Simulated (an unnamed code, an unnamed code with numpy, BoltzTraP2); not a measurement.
# CaS (Oldhamite): polar coupling, polarons and model mobilities

Estimate the carrier mobilities of CaS (Oldhamite) from masses, dielectric constants, phonons and deformation potentials.

Method: DFT PBE, scalar-relativistic, plane waves, PAW, in the unnamed code.

The database entry behind the starting cell differs from later determinations by our own check (0.1 to 0.3 % short, probably kX units), so it need not match the best structure at ambient conditions.

## Step 1: The starting structure

It takes space group Fm-3m (No. 225, cubic). Conventional cell: a = 5.686 Å, b = 5.686 Å, c = 5.686 Å, α = 90.00°, β = 90.00°, γ = 90.00°. Nearest to Ca lie 6 S at 2.84 Å. Nearest to S lie 6 Ca at 2.84 Å. Farther neighbours and most contacts between anions are not listed.

Structure file:

```cif
data_structure
_symmetry_space_group_name_H-M 'P 1'
_symmetry_Int_Tables_number 1
_cell_length_a 4.0206
_cell_length_b 4.0206
_cell_length_c 4.0206
_cell_angle_alpha 60.000
_cell_angle_beta 60.000
_cell_angle_gamma 60.000
_cell_volume 45.96
loop_
_atom_site_label
_atom_site_type_symbol
_atom_site_fract_x
_atom_site_fract_y
_atom_site_fract_z
_atom_site_occupancy
Ca1 Ca 0.00000 0.00000 0.00000 1
S2 S 0.50000 0.50000 0.50000 1
```

## Step 2: Run at the given cell

The cell keeps its given size, so that the results do not carry the functional's error in volume. Symmetry or small forces leave the ions in place.

input.yaml

```yaml
crystal:
  lattice:
    - [0.0, 2.843, 2.843]
    - [2.843, 0.0, 2.843]
    - [2.843, 2.843, 0.0]
  atoms:
    - { symbol: Ca, position: [0.0, 0.0, 0.0] }
    - { symbol: S, position: [0.5, 0.5, 0.5] }
kpoints:
  mp_grid: { grid: [8, 8, 8] }
hamiltonian:
  xc: pbe
scf:
  occupations: { method: gaussian, width: 0.02 }
output:
  forces: true
  stress: true
  eigenvalues: true
  populations: true
  write_density: true
  write_potential: true
  elf: true
  volumetric_format: npy
```

On the command line:

```
dft run input.yaml --threads 2 --pin off --max-ram 5120MiB --backend cpu --events-out ev --progress --plain --runs-dir out
```

Numbers of over 12 decimals in the logs are rounded to 6 here.

Output:

```text
Engine: dft, x86_64-unknown-linux-gnu
Pseudopotentials: kind: paw
Pseudopotential: Ca, paw, valence charge 10, recommended cutoff 420 eV (normal), Ca.paw
Pseudopotential: S, paw, valence charge 6, recommended cutoff 420 eV (normal), S.paw
Functional definition: PBE
  parameter kappa = 0.804
  parameter beta = 0.066725
  exchange = pbe_x(kappa = kappa, mu = beta*pi^2/3)
[...]
k-point 1: bands = [... 4 lower, -5.2090, 5.3567, 5.7919, 5.7919, 10.1804, 10.4106, 10.4106, 10.9703]
  k-point 2: bands = [... 4 lower, -4.9339, 4.1895, 5.3470, 5.3470, 10.3071, 10.9919, 10.9919, 12.2031]
  k-point 28: bands = [... 4 lower, -4.5724, 4.2302, 4.2302, 4.4634, 10.8474, 10.8474, 12.0245, 12.4591]
--- Löwdin populations: 2 sites ---
  site symbol       q [e]
     0     Ca      8.4336
     1      S      7.2913
  spilling = 0.017191 (of n_electrons = 16.000000)
[key lines of the parts left out:]
SCF converged after 6 iterations
Free energy (F): -2723.260535 eV
Fermi energy:    7.193750 eV
P = ⅓ Tr σ = 0.7954 GPa (7.954 kbar)
```

Wall time 0.81 s (2 threads of Intel Xeon Platinum 8259CL at 2.50GHz (Skylake/Cascade Lake), shared host); peak memory 0.36 GiB; 1.4 s of CPU time.

Numbers from this step:

| Item | Value |
| --- | --- |
| free energy | -2723.2605 eV |
| pressure | 0.7954 GPa |
| energy per atom | -1361.6303 eV |
| volume per atom | 22.98 Å³ |
| VBM k | 0, 0, 0 |
| CBM k | 0, -0.5, -0.5 |
| gap on the ground-state mesh | 2.352 eV |
| direct gap on the ground-state mesh | 3.161 eV |

At this level the gap is 2.35 eV on the k-mesh of the self-consistent run, which can miss the band edges.

## Step 3: Curvature at the band edges

The curvature is taken from levels at small steps around each extremum, in 13 directions and at two step lengths.

input.yaml, the sections that differ from step 2:

```yaml
scf:
  occupations: { method: gaussian, width: 0.01 }
  n_extra_bands: 8
output:
  eigenvalues: true
  eigenstates:
    kpoints:
      - [0.0, -0.5, -0.5]
      - [0.0, -0.49638018, -0.49638018]
      - [0.00361982, -0.5, -0.49638018]
      - [0.00361982, -0.49638018, -0.5]
      - [0.002559599, -0.497440401, -0.494880801]
      - [-0.002559599, -0.497440401, -0.5]
      - [0.002559599, -0.494880801, -0.497440401]
      - [-0.002559599, -0.5, -0.497440401]
      [... 98 more points cut here ...]
checkpoint:
  read: start.run
  write: ck
  compress: false
  write_wavefunctions: false
  write_every: 100000
# crystal, kpoints, hamiltonian: as in step 2
```

Output:

```text
Warning: checkpoint.read: basis.xc_grid differs: saved 2, current 1 (points along each axis for each point of the dense box; where the key is left out runs that use forces, runs that use the stress, dielectric runs by a finite field, finite-displacement phonons, runs of phonons.displacement_patterns under a GGA or a meta-GGA, phonons by method: dfpt, dielectric runs by the response, runs on support functions, runs on [...]
[...]
--- Band table (eV; the first three rows and the last of 29) ---
  k-point 0: bands = [... 4 lower, -5.3173, 6.0180, 6.0180, 6.0180, 10.1814, 10.1814, 10.1814, 10.2022, ... 4 higher]
  k-point 1: bands = [... 4 lower, -5.2089, 5.3568, 5.7920, 5.7920, 10.1803, 10.4105, 10.4105, 10.9703, ... 4 higher]
  k-point 2: bands = [... 4 lower, -4.9337, 4.1896, 5.3471, 5.3471, 10.3070, 10.9918, 10.9918, 12.2030, ... 4 higher]
  k-point 28: bands = [... 4 lower, -4.5723, 4.2303, 4.2303, 4.4635, 10.8474, 10.8474, 12.0244, 12.4590, ... 4 higher]
[key lines of the parts left out:]
SCF converged after 3 iterations
Free energy (F): -2723.260542 eV
Fermi energy:    7.193797 eV
```

Wall time 1.7 s (2 threads); peak memory 0.35 GiB.

This step gave:

```yaml
gap: 2.352 eV
least_direct_gap_at_the_extrema: 3.161 eV
```

Principal masses from central differences at 0.008 and 0.03 1/Å; none where several bands meet, where no mass tensor could be fitted or where the gap at the point is too small for a parabola. Band extrema:

| band | point | k1 | k2 | k3 | valleys in the zone | degeneracy | E - E_VBM (eV) | direct gap there (eV) | m1 (m_e) | m2 (m_e) | m3 (m_e) | DOS mass of one valley (m_e) | conductivity mass (m_e) | non-parabolicity (1/eV) |
| --- | --- | --- | --- | --- | --- | --- | --- | --- | --- | --- | --- | --- | --- | --- |
| conduction | X | 0 | -0.5 | -0.5 | 3 | 1 | 2.352 | 3.161 | 0.31 | 0.31 | 1.42 | 0.516 | 0.42 | - |
| valence | Γ | 0 | 0 | 0 | 1 | 3 | 0 | 4.163 | - | - | - | - | - | - |

The refined gap is 2.352 eV, within a few meV of the value on the ground-state mesh. The valence top is threefold here, which spin–orbit coupling would split.

## Step 4: Deformation potentials

Levels of different cells share no zero. Differences between bands need none; single edges are taken against the potential at the nuclei and a deep semicore band.

This step: DFT PBE, scalar-relativistic, plane waves, PAW (unnamed code with numpy post-processing).

Numbers from this step:

```yaml
bulk_modulus: 60.3 GPa
conduction_volume_potential: 5.814 eV, from the deepest semicore band
valence_volume_potential: 3.546 eV, from the deepest semicore band
c11: 131.3 GPa
c12: 24.8 GPa
c44: 33.8 GPa
shear_deformation_potential_b: -0.252 eV (Bir-Pikus, valence band at Γ)
shear_deformation_potential_d: -2.972 eV (Bir-Pikus, valence band at Γ)
u_of_the_x_valleys: 0.549 eV, Herring-Vogt Xi_u of that conduction valley
volume_deformation_potential_of_the_gap: 2.268 eV, dE_gap/dlnV
pressure_coefficient_of_the_gap: -37.6 meV/GPa
```

Central differences at +-0.005; hydro per unit volume strain; trig: xy = yz = xz; mean over a degenerate set; potential at the nuclei: smooth potential under a Gaussian of 0.2 Å, mean over atoms; neither reference gives absolute potentials. Deformation, by row:

| strain | band | point | kx (Å⁻¹) | ky (Å⁻¹) | kz (Å⁻¹) | dE/d(strain), from the electrostatic potential at the nuclei (eV) | the same from the deepest semicore band (eV) | lowest branch less the mean (eV) | highest branch less the mean (eV) |
| --- | --- | --- | --- | --- | --- | --- | --- | --- | --- |
| hydro | conduction | X | -1.105 | 0 | 0 | 4.16 | 5.814 | - | - |
| hydro | valence | Γ | 0 | 0 | 0 | 1.892 | 3.546 | 0 | 0 |
| zz | conduction | X | -1.105 | 0 | 0 | 3.986 | 5.625 | - | - |
| zz | conduction | X | 0 | 0 | -1.105 | 4.534 | 6.174 | - | - |
| zz | valence | Γ | 0 | 0 | 0 | 1.888 | 3.528 | -0.504 | 0.252 |
| trig | conduction | X | -1.105 | 0 | 0 | -0.005 | -0.002 | - | - |
| trig | valence | Γ | 0 | 0 | 0 | 0.001 | 0.005 | -10.3 | 5.148 |

One per cent more volume, by uniform scaling, moves the gap of 2.35 eV by +23 meV.

## Step 5: Linear response at Γ

The response to fields and displacements at Γ gives ε∞, the Born charges and the optical modes.

This step: DFT PBE, scalar-relativistic, plane waves, PAW (unnamed code).

input.yaml, the sections that differ from step 3:

```yaml
scf:
  occupations: { method: fixed }
output:
  eigenvalues: true
phonons:
  method: dfpt
  dielectric: true
  rigid_motions: translations
# crystal, kpoints, hamiltonian: as in step 3
# checkpoint: removed
```

Output:

```text
[...]
Crystal: 2 atoms, lattice volume = 45.958 Å³
Basis set: ecut = 420 eV, 893 PW (Γ), exchange–correlation on 54×54×54 points (8 copies of the dense FFT grid, shifted against one another)
Bands: 12, of which v1, the nominal top of the filled ones, is band 8 counted from 1 (7 counted from 0)
Symmetry: 48 space group operations
k-points: 59 of 512 (irreducible under 8 space group operations, time reversal used)
[...]
optical modes at Γ + LO–TO along q̂ = [1.0000, 0.0000, 0.0000]:
      ω (cm⁻¹)  modes    IR ((D/Å)²/amu)
[...]
optical modes at Γ + LO–TO along q̂ = [0.0000, 1.0000, 0.0000]:
      ω (cm⁻¹)  modes    IR ((D/Å)²/amu)
        221.59      2            14.4467
        340.49      1             7.2233
  optical modes at Γ + LO–TO along q̂ = [0.0000, 0.0000, 1.0000]:
      ω (cm⁻¹)  modes    IR ((D/Å)²/amu)
        221.59      2            14.4467
        340.49      1             7.2233
[key lines of the parts left out:]
SCF converged after 9 iterations
Free energy (F): -2723.260535 eV
Fermi energy:    6.018011 eV
```

Run time: 16 s. Hardware: 2 threads; peak memory 0.5 GiB; 31 s of CPU time.

Numbers from this step:

| Quantity | Value |
| --- | --- |
| Γ frequencies | 0, 0, 0, 221.6, 221.6, 221.6 cm⁻¹ (negative: imaginary), no LO-TO term |
| point group | m-3m |

ε∞:

```
5.02 0.00 0.00
0.00 5.02 0.00
0.00 0.00 5.02
```

ε₀ (ions relaxed, fixed cell):

```
11.84  0.00  0.00
 0.00 11.84  0.00
 0.00  0.00 11.84
```

Born charge (rows field, columns displacement) (e), principal values of the symmetric part by kind of site:

| atom | atoms with these values | low | middle | high | mean |
| --- | --- | --- | --- | --- | --- |
| Ca1 | 1 | 2.36 | 2.36 | 2.36 | 2.36 |
| S2 | 1 | -2.36 | -2.36 | -2.36 | -2.36 |

In full for S2:

```
-2.36  0.00  0.00
 0.00 -2.36  0.00
 0.00  0.00 -2.36
```

Transverse modes. Infrared lines, with heights relative to the strongest:

| position (cm⁻¹) | label | IR intensity ((D/A)^2/amu), degenerate modes summed, relative |
| --- | --- | --- |
| 222 | T1u | 100 |

No LO-TO term; unit eigenvectors of the mass-weighted matrix. The modes at Γ (shares of kinetic energy by element, %):

| mode | frequency (cm⁻¹) | symmetry | Ca % | S % |
| --- | --- | --- | --- | --- |
| 1 | 0.0 | T1u | 56 | 44 |
| 2 | 0.0 | T1u | 56 | 44 |
| 3 | 0.0 | T1u | 56 | 44 |
| 4 | 221.6 | T1u | 44 | 56 |
| 5 | 221.6 | T1u | 44 | 56 |
| 6 | 221.6 | T1u | 44 | 56 |

Displacements in mode 4 (221.6 cm⁻¹), the largest set to 1:
```
Ca1  0.00  0.00 -0.80
S2   0.00  0.00  1.00
```

The ions raise the dielectric constant from 5.02 to 11.8, as means over the axes. At Γ itself the modes leave out the LO-TO term; with it the longitudinal polar modes lie above their transverse partners.

## Step 6: Models fed with these numbers

The masses and dielectric data now enter closed formulas: Feynman's polaron for polar coupling, and, with the potentials and the stiffness, relaxation times for acoustic, polar and impurity scattering.

This step: DFT PBE, scalar-relativistic, plane waves, PAW (unnamed code with numpy post-processing).

Numbers from this step:

- electron hydrogenic level: 40.7 meV, effective-mass donor or acceptor, conductivity mass and static constant
- electron bohr radius: 14.9 Å
- hole hydrogenic level: 84.2 meV, effective-mass donor or acceptor, conductivity mass and static constant
- hole bohr radius: 7.22 Å
- Fröhlich estimate of the gap shift: -141 meV, zero-point, weak-coupling estimate
- Wannier exciton binding: 153, 27.4 meV, with eps_inf and with eps_static

Parabolic valleys; elastic rates added, polar scattering with in-scattering (Rode's ladder). Holes at 300 K, model:

| n = N_ionised (cm^-3) | mobility (cm²/Vs) | \|S\| (uV/K) | conductivity (S/cm) | power factor (uW/cm K²) |
| --- | --- | --- | --- | --- |
| 1.00e15 | 31.5 | 1111 | 0.00504 | 0.00623 |
| 1.00e16 | 31.3 | 913 | 0.0502 | 0.0419 |
| 1.00e17 | 30.4 | 717 | 0.487 | 0.25 |
| 1.00e18 | 27 | 525 | 4.32 | 1.19 |
| 1.00e19 | 21.7 | 339 | 34.7 | 3.98 |
| 1.00e20 | 18.7 | 163 | 300 | 7.93 |

Isotropic Froehlich model, one effective LO mode; binding, v, w, mass and radius near 0 K, while the mobility takes v and w at 300 K. Polarons, by row:

| carrier | Froehlich alpha | alpha hw (meV) | Feynman binding energy (meV) | v | w | model mass v²/w² (band masses) | radius (Å) | Hellwarth mobility at 300 K (cm²/Vs) |
| --- | --- | --- | --- | --- | --- | --- | --- | --- |
| electron | 1.48 | 62.5 | 64.1 | 3.12 | 2.75 | 1.29 | 27.3 | 45.3 |
| hole | 1.86 | 78.5 | 80.9 | 3.18 | 2.69 | 1.39 | 19.3 | 16 |

300 K, model. The mobility, hole, mobility by carriers:

| carriers (cm^-3) | mobility, hole, mobility (cm²/Vs) |
| --- | --- |
| 1.0e15 | 31.5 |
| 1.0e16 | 31.3 |
| 1.0e17 | 30.4 |
| 1.0e18 | 27 |
| 1.0e19 | 21.7 |
| 1.0e20 | 18.7 |

Models at n = N_ionised = 1e16 cm^-3; no intervalley or optical deformation scattering. Electron mobility, Hellwarth polaron against temperature:

| temperature (K) | electron mobility, Hellwarth polaron (cm²/Vs) |
| --- | --- |
| 100 | 577 |
| 150 | 155 |
| 200 | 82.8 |
| 300 | 45.3 |
| 400 | 33.6 |
| 500 | 28 |
| 700 | 22.3 |

Models at n = N_ionised = 1e16 cm^-3; no intervalley or optical deformation scattering. Hole mobility against temperature; values in cm²/Vs:

| temperature (K) | Hellwarth polaron | acoustic | polar optical | impurity | total |
| --- | --- | --- | --- | --- | --- |
| 100 | 203 | 4590 | 1320 | 7670 | 778 |
| 150 | 54.4 | 2500 | 228 | 12500 | 195 |
| 200 | 29.1 | 1620 | 88.4 | 17700 | 81.4 |
| 300 | 16 | 883 | 32.8 | 29400 | 31.3 |
| 400 | 12 | 574 | 20.2 | 42400 | 19.4 |
| 500 | 10 | 411 | 15.3 | 56500 | 14.7 |
| 700 | 8.05 | 248 | 11.3 | 87300 | 10.7 |

Formulas: α = (e²/4πε₀ħ)(1/ε∞ − 1/ε₀)√(m/2ħω) with the density-of-states mass of one valley; Feynman's variational v and w at temperature (Ōsaka), with Hellwarth's mobility on the conductivity mass; acoustic rate ∝ D² kT g(E)/C; Brooks–Herring impurities; elastic rates added at each energy, and the polar term solved with its in-scattering on Rode's ladder of energies E ± ħω; hydrogenic level 13.6 eV · m/ε₀² on the conductivity mass. The relaxation-time rows were computed again from the same inputs, since a first pass had left out the in-scattering and read low.

The models took:

| Property | Result |
| --- | --- |
| masses from | DFT PBE, scalar-relativistic, plane waves, PAW  |
| coupling from | DFT PBE, scalar-relativistic, plane waves, PAW  |
| ε∞ | 5.016  |
| ε static | 11.84  |
| LO energy | 42.22 meV, effective (Hellwarth-Biaggio B) |
| longitudinal modulus | 115.7 GPa |
| potential reference | deepest semicore band  |
| electron DOS mass | 0.516 m_e, one valley and band |
| electron conductivity mass | 0.42 m_e |
| electron valleys or bands | 3  |
| hole DOS mass | 0.812 m_e, one valley and band |
| hole conductivity mass | 0.868 m_e |
| hole valleys or bands | 3  |
| hole deformation potential | 3.55 eV (0.5 at least) |

## Step 7: What came out

```
electron polaron                       : α = 1.48, binding 64.1 meV, Hellwarth mobility (polar modes) 45.3 cm²/Vs at 300 K
hole polaron                           : α = 1.86, binding 80.9 meV, Hellwarth mobility (polar modes) 16 cm²/Vs at 300 K
hole mobility, model, 300 K, 1e17 cm⁻³ : 30.4 cm²/Vs
electron hydrogenic level              : 40.7 meV, effective-mass donor or acceptor, conductivity mass and static constant
electron bohr radius                   : 14.9 Å
hole hydrogenic level                  : 84.2 meV, effective-mass donor or acceptor, conductivity mass and static constant
hole bohr radius                       : 7.22 Å
Fröhlich estimate of the gap shift     : -141 meV, zero-point, weak-coupling estimate
Wannier exciton binding                : 153, 27.4 meV, with eps_inf and with eps_static
```

The relaxation-time mobilities include in-scattering, computed again from the inputs after a first pass without it. Both carriers couple with intermediate strength, and form large polarons of raised mass. No relaxation-time mobility is given for the electron: the model takes no shear part into its acoustic potential for this edge. The continuum model cannot tell whether a carrier traps itself on a few atoms, as holes do in many halides and oxides. Two models stand side by side: the polaron model dresses the carrier and counts polar modes alone, while the relaxation-time model keeps the bare mass and adds acoustic and impurity scattering, so their mobilities need not agree. Hellwarth's formula also reads low where kT is well under the phonon energy, by about 3kT/2ħω. For holes at 300 K and 1e16 cm⁻³ the polar optical scattering limits the model's mobility. These are closed-form models on parabolic, isotropic bands, good for trends. They leave out intervalley, optical deformation and piezoelectric scattering, so where polar coupling is weak the mobilities can be several times too high, for holes up to ten times. Semilocal functionals usually give gaps that are too small, and light masses that are too light along with them. Without spin–orbit coupling the valence top is threefold; the coupling would split off one band and change the heavy-hole masses.

[Launcher and loader lines and one remark on files are left out of these logs.]

[Logs are printed without paths, hosts, clocks, repeated set-up lines and the standing remarks that a program may print on its own settings, such as how far it seeks lower states.]

[Hosts, paths, dates, database ids (printed as entryN), source tags and the programs' standing remarks are cut or masked in the printed files.]
